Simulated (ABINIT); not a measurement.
# A GW run on HgS (Cinnabar) in ABINIT, with inputs changed

Aim: change inputs of a GW run on HgS (Cinnabar) and see what moves.

Method: PBE and many-body steps on it, plane waves, in ABINIT 10.8.3.

This is a report of a sequence of runs, with most program output left out.

## Step 1: The starting structure

Symmetry: P3_221, No. 154, trigonal system. The conventional cell has a = 4.145 Å, b = 4.145 Å, c = 9.496 Å, α = 90.00°, β = 90.00°, γ = 120.00°. Hg has 2 S at 2.37 Å nearest. Nearest to S lie 2 Hg at 2.37 Å. Farther neighbours and most contacts between anions are not listed.

The cell and positions come from the Crystallography Open Database and are kept as given unless a step says otherwise. Spin-orbit coupling is left out unless a step names it.

## Step 2: Screening, 3×3×2 mesh, 340 bands, screening to 152.4 eV

This step: ABINIT 10.8.3; RPA screening on PBE, plane waves, norm-conserving pseudopotentials.

The RPA dielectric matrix is built and inverted for each q.

Input file run.abi:

```
acell 3*1.0 Angstrom
rprim 
  4.145000000008 -0.000000000002 0.000000000000
  -2.072500000002 3.589675298694 0.000000000000
  0.000000000000 0.000000000000 9.496000000000
ntypat 2
znucl 80 16
natom 6
typat 1 1 1 2 2 2
xred 
  0.719800000000 0.000000000000 0.666666666667
  0.000000000000 0.719800000000 0.333333333333
  0.280200000000 0.280200000000 0.000000000000
  0.488900000000 0.000000000000 0.166666666667
  0.000000000000 0.488900000000 0.833333333333
  0.511100000000 0.511100000000 0.500000000000
pp_dirpath "pseudos"
pseudos "Hg.upf, S.upf"
ecut 29
ngkpt 3 3 2
nshiftk 1
shiftk 0 0 0
kptopt 1
chksymbreak 0
istwfk *1
occopt 1
irdwfk 1
optdriver 3
nband 340
ecuteps 5.6
inclvkb 2
awtr 1
symchi 1
indata_prefix "in"
outdata_prefix "out"
tmpdata_prefix "tmp"
```

Run with:

```
> OMP_NUM_THREADS=1 mpirun -n 16 abinit run.abi > log
```

The job ended after 2.8 min (16 MPI ranks of Arm Neoverse V1, shared host; peak memory 6.9 GiB; 44 min of CPU time).

This step gave:

* ε∞ with local fields, on this mesh, along the program's q direction: 8.523
* the same without local fields: 9.91
* plasma frequency: 27.59 eV
* plane waves in the screening matrix: 589

Local fields lower ε∞ by 14 %. On a Γ-centred mesh this coarse the value itself is usually too large, while a short band sum pulls it down.

## Step 3: Base

The self-energy is evaluated for the states that the input lists, and the levels follow from it, in one-shot runs by the linearised quasiparticle equation.

This step: G0W0 on PBE, plane waves, norm-conserving pseudopotentials.

Changes to run.abi since step 2:

```diff
@@ -27,8 +27,15 @@
 irdwfk 1
-optdriver 3
+optdriver 4
 nband 340
+gwcalctyp 0
+ecutsigx 29
+symsigma 1
+nkptgw 1
+kptgw 
+  0.0000000000 0.0000000000 0.0000000000
+bdgw 
+  38 42
 ecuteps 5.6
-inclvkb 2
-awtr 1
-symchi 1
+irdscr 1
+ppmodel 1
 indata_prefix "in"
```

Wall time 15 s (16 MPI ranks); peak memory 5 GiB.

Numbers from this step:

- G0W0 gap on the points computed: 2.306 eV
- starting gap on the mesh: 1.441 eV
- k of the valence top: 0, 0, 0
- k of the conduction bottom: 0, 0, 0
- Z at the valence top: 0.788
- Z at the conduction bottom: 0.805
- least direct G0W0 gap on the computed points: 2.306 eV

The gap on the mesh goes from 1.44 eV to 2.31 eV, a correction of +0.87 eV.

## Step 4: Coulomb singularity

Changes to run.abi since step 3:

```diff
@@ -40,2 +40,3 @@
 ppmodel 1
+gw_icutcoul 0
 indata_prefix "in"
```

Wall time 15 s (16 MPI ranks); peak memory 4.7 GiB; 4 min of CPU time.

This step gave:

```yaml
g0w0_gap_on_the_points_computed: 2.302 eV
starting_gap_on_the_mesh: 1.441 eV
k_of_the_valence_top: 0, 0, 0
k_of_the_conduction_bottom: 0, 0, 0
z_at_the_valence_top: 0.785
z_at_the_conduction_bottom: 0.801
least_direct_g0w0_gap_on_the_computed_points: 2.302 eV
```

Against G0W0 in ABINIT (3×3×2 mesh, 340 bands, screening to 152.4 eV, Godby-Needs plasmon pole), the gap moves by −0.004 eV.

## Step 5: The runs together

Times are wall times on 16 MPI ranks of Arm Neoverse V1, shared host, good to a factor of about two. A run's time includes the screening step that it read.

```csv
run,mesh,bands,screening cutoff (eV),DFT gap (eV),gap on the mesh (eV),direct (eV),ε∞ used,time
base,3×3×2,340,152.4,1.441,2.306,2.306,8.52,3 min
Coulomb singularity,3×3×2,340,152.4,1.441,2.302,2.302,8.52,3 min
```

## Step 6: Summary of results

```yaml
base: 2.306 eV
coulomb_singularity: 2.302 eV
known_limits: not at the basis limit; no spin-orbit coupling; coarse k mesh
```

What this shows: Coulomb singularity: −0.004 eV against base (keys changed: gw_icutcoul). Bands and cutoff are finite, so the gap is not at the basis limit. The miss can reach some tenths of an eV and take either sign; the mesh is an error of its own. In the G0W0 runs levels were corrected at 1 k point alone, so a gap called «on the mesh» is the least over those, and an edge elsewhere would be missed. The 3×3×2 mesh is coarse for this cell, which bears on the long-range parts of exchange and screening. The many-body steps are scalar-relativistic: spin-orbit coupling is not in them.

[Paths, hosts, dates, memory and timing lines, banners, echoed tables and standing remarks are left out of the program output.]

[Logs are printed without paths, hosts, clocks, repeated set-up lines and the standing remarks that a program may print on its own settings, such as how far it seeks lower states.]

[Runs of the session that timed out or met a known fault of the program may be left out.]

[Hosts, paths, dates, database ids (printed as entryN), source tags and the programs' standing remarks are cut or masked in the printed files.]

[G0W0 gaps are taken among the corrected bands and points alone; a level outside them can change the order at an edge.]

[Where the unnamed code stands beside ABINIT at settings called matched, ABINIT's density can come from a denser mesh and the files from another edition; pairs whose starting gaps differed by over 0.03 eV were left out, so agreement reads better than it is.]
